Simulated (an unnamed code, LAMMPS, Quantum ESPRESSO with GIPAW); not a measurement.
# NMR parameters of a model of borosilicate glass, Si4B2Ca5O16, part 2 of 2

LAMMPS, the unnamed code and Quantum ESPRESSO with GIPAW; PBE.

So far. Step 3 (Electric field gradients): ELF in the bc plane at fractional x = 0.046, with atoms of Si and Ca and O within 0.2 Å of it. It is the smooth field of the valence electrons, not physical close to the nuclei.

## 6. NMR parameters atom by atom

To read the numbers as a spectroscopist would, each atom is sorted by its first and second neighbours.

Shifts follow from reference lines fitted to measured solids with this functional and these files. 29Si: δ = (307.6 − σ) / 1.246, zero at TMS, fitted to 11 measured sites in Al2Si2O5(OH)4, Al2SiO5, BaSiO3, Li2Si2O5, LiAlSi2O6, Mg3Si4O10(OH)2, Na2Si2O5, SiO2 and SrLi2SiO4 and others, with a scatter of 1.4 ppm (standard error over the points kept); 11B: δ = (94.1 − σ) / 0.982, zero at BF3·OEt2, fitted to 4 measured sites in BN, Ca(BH4)2, CaB2Si2O8 and Na2Al2B2O7, with a scatter of 0.19 ppm (standard error over the points kept). Those crystals were relaxed in atoms and cell by the unnamed code on the PAW set used for this model (soft_1). The σ that goes into the lines is σ_iso plus the shape term of a spherical sample, 7.4 ppm here. No line is used for 43Ca: fewer than four measured compounds were at hand. The silicon line rests on four-coordinate oxides alone. NaBH4 (an ordered model of a disordered phase, 8 ppm off the line) was left out of the boron fit.

The shieldings hold no macroscopic shape term. Neighbours count within bond cut-offs, each next neighbour once, also across a shared edge; Qn counts bridges to any network cation, and angles are those at anions between two network cations; modifiers count anions within a fixed reach (Li 2.6, Na and Ca 3.0, Sr 3.2, Ba 3.4, K 3.45 Å to O), and bonds to H stay out of an anion's mean; (×n) marks like atoms. Qn is a tetrahedron with n bridging anions; a number in brackets is a coordination number. C_Q is for 11B, 17O and 43Ca.

```
atom       surroundings         further  mean bond (Å)  bridge angle (°)  σ_iso (ppm)  span (ppm)  δ_iso (ppm)  C_Q (MHz)   η_Q
 Si1                 Q3       next 3 Si          1.643               129        404.1        88.3        -83.4          -     -
 Si2                 Q2       next 2 Si          1.651               146        416.0       120.9        -93.0          -     -
 Si3                 Q3  next 1 B, 2 Si          1.643               140        415.8        84.3        -92.8          -     -
 Si4                 Q2  next 1 B, 1 Si          1.643               125        403.1       114.9        -82.6          -     -
  B5               B[3]               -          1.396                 -         65.2         7.4         21.9       2.50  0.03
  B6               B[3]       next 2 Si          1.389               125         71.0        52.7         15.9       2.42  0.52
 Ca7              Ca[7]               -          2.514                 -         1068         119            -      -5.22  0.53
 Ca8              Ca[6]               -          2.398                 -         1064          81            -       2.74  0.38
 Ca9              Ca[6]               -          2.469                 -         1070          66            -      -3.54  0.08
Ca10              Ca[6]               -          2.424                 -         1045         159            -       6.63  0.57
Ca11              Ca[6]               -          2.493                 -         1112          73            -      -3.17  0.30
 O12   bridging Si-O-Si               -          1.633               161        207.9        98.4            -      -6.51  0.07
 O13    bridging B-O-Si       near 1 Ca          1.552               121        158.7        72.9            -      -4.79  0.05
 O14  non-bridging Si-O       near 3 Ca          1.630                 -        114.9        39.4            -      -3.47  0.13
 O15  non-bridging Si-O       near 2 Ca          1.598                 -        104.2       102.5            -      -2.56  0.47
 O16  non-bridging Si-O       near 3 Ca          1.616                 -        127.6        76.9            -      -3.10  0.18
 O17   bridging Si-O-Si       near 1 Ca          1.668               137        180.0        49.8            -      -5.51  0.27
 O18  non-bridging Si-O       near 2 Ca          1.608                 -        116.3       104.5            -      -3.44  0.39
 O19  non-bridging Si-O       near 2 Ca          1.612                 -         93.8       102.3            -      -3.18  0.45
 O20   bridging Si-O-Si       near 1 Ca          1.689               130        169.1        45.4            -      -5.10  0.54
 O21   non-bridging B-O       near 3 Ca          1.398                 -         63.2       205.2            -       4.41  0.65
 O22   non-bridging B-O       near 3 Ca          1.397                 -         37.7       213.2            -       4.46  0.63
 O23    bridging B-O-Si       near 1 Ca          1.545               129        164.2       100.2            -      -5.41  0.65
 O24   non-bridging B-O       near 2 Ca          1.325                 -         70.9       202.7            -       4.34  0.59
 O25  non-bridging Si-O       near 3 Ca          1.601                 -        132.3        32.0            -      -2.62  0.35
 O26   non-bridging B-O       near 3 Ca          1.394                 -         62.2       148.8            -      -3.40  0.97
 O27   bridging Si-O-Si       near 1 Ca          1.663               121        168.1        55.2            -      -4.10  0.84
```

Gathered by surroundings (P_Q = |C_Q| (1 + η²/3)^½):

```
nucleus       surroundings  atoms  scale  mean (ppm)     range (ppm)  mean P_Q (MHz)
   29Si                 Q2      2  δ_iso       -87.8  -93.0 to -82.6               -
   29Si                 Q3      2  δ_iso       -88.1  -92.8 to -83.4               -
    11B               B[3]      2  δ_iso        18.9    15.9 to 21.9            2.52
    17O   non-bridging B-O      4  σ_iso        58.5    37.7 to 70.9            4.48
    17O  non-bridging Si-O      6  σ_iso       114.8   93.8 to 132.3            3.12
    17O    bridging B-O-Si      2  σ_iso       161.4  158.7 to 164.2            5.29
    17O   bridging Si-O-Si      4  σ_iso       181.3  168.1 to 207.9            5.50
   43Ca              Ca[7]      1  σ_iso        1068               -            5.46
   43Ca              Ca[6]      4  σ_iso        1073    1045 to 1112            4.14
```

Simulated spectrum: 29Si MAS at 20 kHz, 11.7 T (99.0 MHz), lines broadened by 2 ppm; rigid lattice, with dipolar and J couplings left out.

δ (ppm), intensity and a bar:
```
    -74.2       0.00 
    -75.0       0.00 
    -75.8       0.00 
    -76.6       0.01 
    -77.3       0.01 
    -78.1       0.01 
    -78.9       0.01 
    -79.7       0.02 #
    -80.4       0.05 #
    -81.2       0.17 #####
    -82.0       0.51 ###############
    -82.8       0.87 ##########################
    -83.0       0.90 ###########################
    -83.6       0.77 #######################
    -84.3       0.36 ###########
    -85.1       0.10 ###
    -85.9       0.04 #
    -86.7       0.02 #
    -87.5       0.02 
    -88.2       0.02 
    -89.0       0.02 #
    -89.8       0.03 #
    -90.6       0.06 ##
    -91.3       0.21 ######
    -92.1       0.65 ###################
    -92.9       1.00 ##############################
    -93.7       0.66 ####################
    -94.5       0.22 ######
    -95.2       0.05 ##
    -96.0       0.02 #
    -96.8       0.01 
    -97.6       0.01 
    -98.4       0.01 
    -99.1       0.01 
    -99.9       0.00 
   -100.7       0.00 
   -101.4       0.00
```

Well-separated maxima, weaker and overlapping ones left out (ppm: height): -83.0: 0.90, -92.9: 1.00.

Simulated spectrum: 11B fast MAS, 16.4 T (224.1 MHz), central transition to second order, lines broadened by 1.2 ppm; rigid lattice, with dipolar and J couplings and satellite transitions left out.

δ (ppm), intensity and a bar:
```
     26.1       0.00 
     25.5       0.00 
     24.8       0.01 
     24.2       0.01 
     23.5       0.01 
     22.8       0.02 #
     22.2       0.05 #
     21.5       0.23 #######
     20.8       0.79 ########################
     20.3       1.00 ##############################
     20.2       0.98 #############################
     19.5       0.78 #######################
     18.8       0.71 #####################
     18.2       0.75 ######################
     17.5       0.86 ##########################
     17.5       0.86 ##########################
     16.9       0.63 ###################
     16.2       0.33 ##########
     15.5       0.46 ##############
     14.9       0.65 ###################
     14.2       0.78 ########################
     13.5       0.90 ###########################
     13.4       0.91 ###########################
     12.9       0.88 ##########################
     12.2       0.88 ##########################
     11.5       0.74 ######################
     10.9       0.49 ###############
     10.2       0.33 ##########
      9.6       0.19 ######
      8.9       0.12 ###
      8.2       0.06 ##
      7.6       0.02 #
      6.9       0.01 
      6.2       0.00 
      5.6       0.00 
      4.9       0.00 
      4.3       0.00 
      3.6       0.00 
      3.0       0.00
```

Well-separated maxima, weaker and overlapping ones left out (ppm: height): 20.3: 1.00, 17.5: 0.86, 13.4: 0.91.

## 7. Beside measured glasses

The compositions differ from the model's, so these are comparisons of like units and no test of the model as a whole.

```
nucleus  unit  quantity  model, mean  atoms  measured                                      in                                                                                                                                                                              source
    11B  B[3]     δ_iso     18.9 ppm      2  17.4 ppm  0.124Na2O–0.124CaO–0.501B2O3–0.251SiO2  “Improved Magnetization Transfers among Quadrupolar Nuclei in Two-Dimensional Homonuclear Correlation NMR Experiments Applied to Inorganic Network Structures” (2020; pmc:7024165)
    11B  B[3]       P_Q     2.52 MHz      2  2.66 MHz  0.124Na2O–0.124CaO–0.501B2O3–0.251SiO2  “Improved Magnetization Transfers among Quadrupolar Nuclei in Two-Dimensional Homonuclear Correlation NMR Experiments Applied to Inorganic Network Structures” (2020; pmc:7024165)
```

## 8. Outcome

```json
{"non-bridging anions per network cation": "1.67", "share of four-coordinate boron": "0 of 2", "29Si in Q2": "2 atoms, mean δ_iso -87.8 ppm", "29Si in Q3": "2 atoms, mean δ_iso -88.1 ppm", "11B, B with 3 neighbours": "2 atoms, mean δ_iso 18.9 ppm, mean P_Q 2.52 MHz", "17O, non-bridging B-O": "4 atoms, mean σ_iso 58.5 ppm, mean P_Q 4.48 MHz", "17O, non-bridging Si-O": "6 atoms, mean σ_iso 114.8 ppm, mean P_Q 3.12 MHz", "17O, bridging B-O-Si": "2 atoms, mean σ_iso 161.4 ppm, mean P_Q 5.29 MHz", "17O, bridging Si-O-Si": "4 atoms, mean σ_iso 181.3 ppm, mean P_Q 5.50 MHz", "43Ca, Ca with 7 neighbours": "1 atom, mean σ_iso 1068 ppm, mean P_Q 5.46 MHz", "43Ca, Ca with 6 neighbours": "4 atoms, mean σ_iso 1073 ppm, mean P_Q 4.14 MHz"}
```

What this shows: The 27 atoms fall into 9 classes of surroundings; 29Si covers δ_iso -93.0 to -82.6 ppm over Q2 and Q3. The mean 29Si shift doesn't fall clearly at every step from Q2 to Q3 here (-0.3 ppm per bridge), as the usual order would have it; the next neighbours differ from site to site, which moves the shift too. Non-bridging oxygens have smaller couplings than bridging ones (mean P_Q 3.7 against 5.4 MHz), as their bonds to the modifiers are more ionic. The 43Ca classes overlap, and bond length explains only part of their spread (correlation with the shift (read from the shieldings) -0.54 over 5 atoms). The cell shrank by 5.3 % in volume. The model's mean 11B shift in B[3] lies 1.5 ppm from the measured value. A cell this small, quenched at 20 K/ps, samples local units but gives no reliable shares of them. Strain and the lack of motion tend to raise the couplings of tetrahedral and modifier sites above measured ones. In tests on four oxide crystals this set-up gave field gradients 4 to 9 % above those of a second PAW code at oxygen, and 6 % below at Al in corundum. Semilocal functionals place the empty d states of Ca too low, which deshields neighbouring O and F too much. The k mesh (2×2×2, shifted) is coarse and was not converged for this cell.

Measured cost of this study's runs, whether or not they are used above (Ca5Si4B2O16, 27 atoms), on shared hosts:

| program | run | level | k-mesh | cutoff | hardware | wall time |
| --- | --- | --- | --- | --- | --- | --- |
| unnamed code | cell relaxation | PBE | 2×2×2 | 420 eV | 4 threads of Arm Neoverse V1 | 2.2 min |
| unnamed code | SCF and fields at the nuclei | PBE | 2×2×2 | 420 eV | 8 threads of Arm Neoverse V2 | 4.6 s |

Each time is that of one step. Some steps read the files of earlier runs, which need not all be listed here.

[Logs are printed without paths, hosts, clocks, repeated set-up lines and the standing remarks that a program may print on its own settings, such as how far it seeks lower states.]

[Hosts, paths, dates, database ids (printed as entryN), source tags and the programs' standing remarks are cut or masked in the printed files.]

[Where a shifted k mesh is named, it is that of the shielding runs; field gradients and relaxations by the unnamed code can have run on the unshifted mesh.]

[This study's Quantum ESPRESSO runs used a patched development version (8.0dev).]
